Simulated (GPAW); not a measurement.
# O K edge and coordination

How does the coordination of the absorber show at the O K edge?

Each spectrum comes from a core-hole supercell calculation (GPAW, LDA, full core hole (charged cell), supercells with 5.5 to 5.5 Å between holes, Gaussian full width 0.9 eV up to 4 eV, rising linearly to 3.5 eV at 25 eV). Logs are left out.

### Step 1. The absorbers

| crystal | absorber's surroundings | own zero (eV) | rising edge (eV) | first and strongest maxima up to 24 eV above its own zero, eV (height) |
| --- | --- | --- | --- | --- |
| CaTiO3 (perovskite at 1598 K, I4/mcm) | 2 Ti at 1.95 Å (bent, 170°, site symmetry m2m) | 524.6 | 525.3 | 1.4 eV (1.46), 4.8 eV (2.56), 9.9 eV (1.03) and 13.7 eV (1.66) |
| TiO2 (Rutile, P4_2/mnm) | 2 Ti at 1.95 Å and 1 Ti at 1.98 Å (distorted trigonal planar, site symmetry m2m) | 524.9 | 525.1 | 0.9 eV (1.76), 3.8 eV (2.41), 9.9 eV (1.30) and 12.9 eV (1.76) |

The rising edge is the photon energy at which the scaled intensity first reaches 0.6 (total-energy differences plus the lowest empty eigenvalue of the charged cell, less 8.8 eV, the free-atom term for the hole's spin); it carries a common error. In the free atom LDA prices this hole about 4 eV below PBE, which is itself good to a few eV.

### Step 2. The spectra

Energy from 524.6 eV, the lowest zero; each curve has a mean of 1 over its first 20 eV:

```csv
E (eV),CaTiO3,TiO2
-2.00,0.00,0.00
-1.25,0.00,0.00
-0.50,0.01,0.01
0.25,0.19,0.38
1.00,1.09,1.64
1.75,1.19,1.24
2.50,0.43,0.33
3.25,0.87,0.90
4.00,1.55,2.39
4.75,2.56,1.67
5.50,1.51,0.45
6.25,0.60,0.08
7.00,0.51,0.08
7.75,0.68,0.23
8.50,0.77,0.54
9.25,0.96,1.01
10.00,1.03,1.29
10.75,0.96,1.25
11.50,0.97,1.30
12.25,1.21,1.56
13.00,1.53,1.75
13.75,1.66,1.67
14.50,1.42,1.48
15.25,0.98,1.36
16.00,0.65,1.20
16.75,0.54,0.92
17.50,0.56,0.63
18.25,0.65,0.45
19.00,0.77,0.39
19.75,0.92,0.41
20.50,1.01,0.49
21.25,0.99,0.58
22.00,0.91,0.68
22.75,0.79,0.77
23.50,0.68,0.83
24.25,0.57,0.83
25.00,0.50,0.80
25.75,0.47,0.74
26.50,0.49,0.67
27.25,0.54,0.61
28.00,0.60,0.57
28.75,0.67,0.56
29.50,0.72,0.59
30.25,0.76,0.64
31.00,0.79,0.68
31.75,0.82,0.72
```

### Step 3. Reading

After the best relative shift (up to 4 eV allowed) the shapes differ by 33 % r.m.s. (of the curve's own r.m.s. level). Between 0 and 20 eV on the axis shown, they part most near 5.2 eV, where CaTiO3 (perovskite at 1598 K, I4/mcm) is higher by 1.2. The rising edges coincide within 0.3 eV. For CaTiO3 (perovskite at 1598 K, I4/mcm): a K edge sees empty p states; the first features are O p mixed into the empty d states of the Ti neighbours, and the broad ones above probably into the cations' higher empty bands. For TiO2 (Rutile, P4_2/mnm): a K edge sees empty p states; the first features are O p mixed into the empty d states of the Ti neighbours, and the broad ones above probably into the cations' higher empty bands. Ti is d⁰ and octahedral here, so the pair, 2.9 eV apart, is its t₂g and e_g bands.

 Lifetime broadening is put in by hand, and intensities beyond about 20 eV depend on it. Meshes are coarse enough for small ripples in CaTiO3 (perovskite at 1598 K, I4/mcm) and TiO2 (Rutile, P4_2/mnm). All cells keep the holes under 6.5 Å apart, so shapes are probably not fully converged. CaTiO3 (perovskite at 1598 K, I4/mcm) has several inequivalent sites of the absorber; only the listed one is shown, while a measurement adds them all. The structures are entries of the Crystallography Open Database, used as given.

Wall times in the study that this comes from, which may hold more runs than are used here (GPAW, LDA, cutoff 500 eV), on shared hosts:

| run | formula | atoms | k-mesh | spectrum's k-mesh | empty bands | core hole | hardware | runs | wall time |
| --- | --- | --- | --- | --- | --- | --- | --- | --- | --- |
| SCF | TiO2 | 6 | 6×6×8 | – | – | – | 4 MPI ranks of Arm Neoverse V1 | 1 | 19 s |
| SCF | TiO2 | 12 | 4×4×4 | – | – | – | 4 MPI ranks of Arm Neoverse V1 | 5 | 45 to 56 s each |
| core-level spectrum | TiO2 | 12 | 4×4×4 | 6×6×6 | 97 | FCH | 4 MPI ranks of Arm Neoverse V1 | 1 | 3.4 min |
| SCF | CaTiO3 | 10 | 6×6×6 | – | – | – | 4 MPI ranks of Arm Neoverse V2 | 1 | 90 s |
| SCF | CaTiO3 | 10 | 5×5×5 | – | – | – | 4 MPI ranks of Arm Neoverse V2 | 1 | 64 s |
| core-level spectrum | CaTiO3 | 10 | 5×5×5 | 6×6×6 | 83 | FCH | 4 MPI ranks of Arm Neoverse V2 | 1 | 2.9 min |

[Logs are printed without paths, hosts, clocks, repeated set-up lines and the standing remarks that a program may print on its own settings, such as how far it seeks lower states.]

[Hosts, paths, dates, database ids (printed as entryN), source tags and the programs' standing remarks are cut or masked in the printed files.]
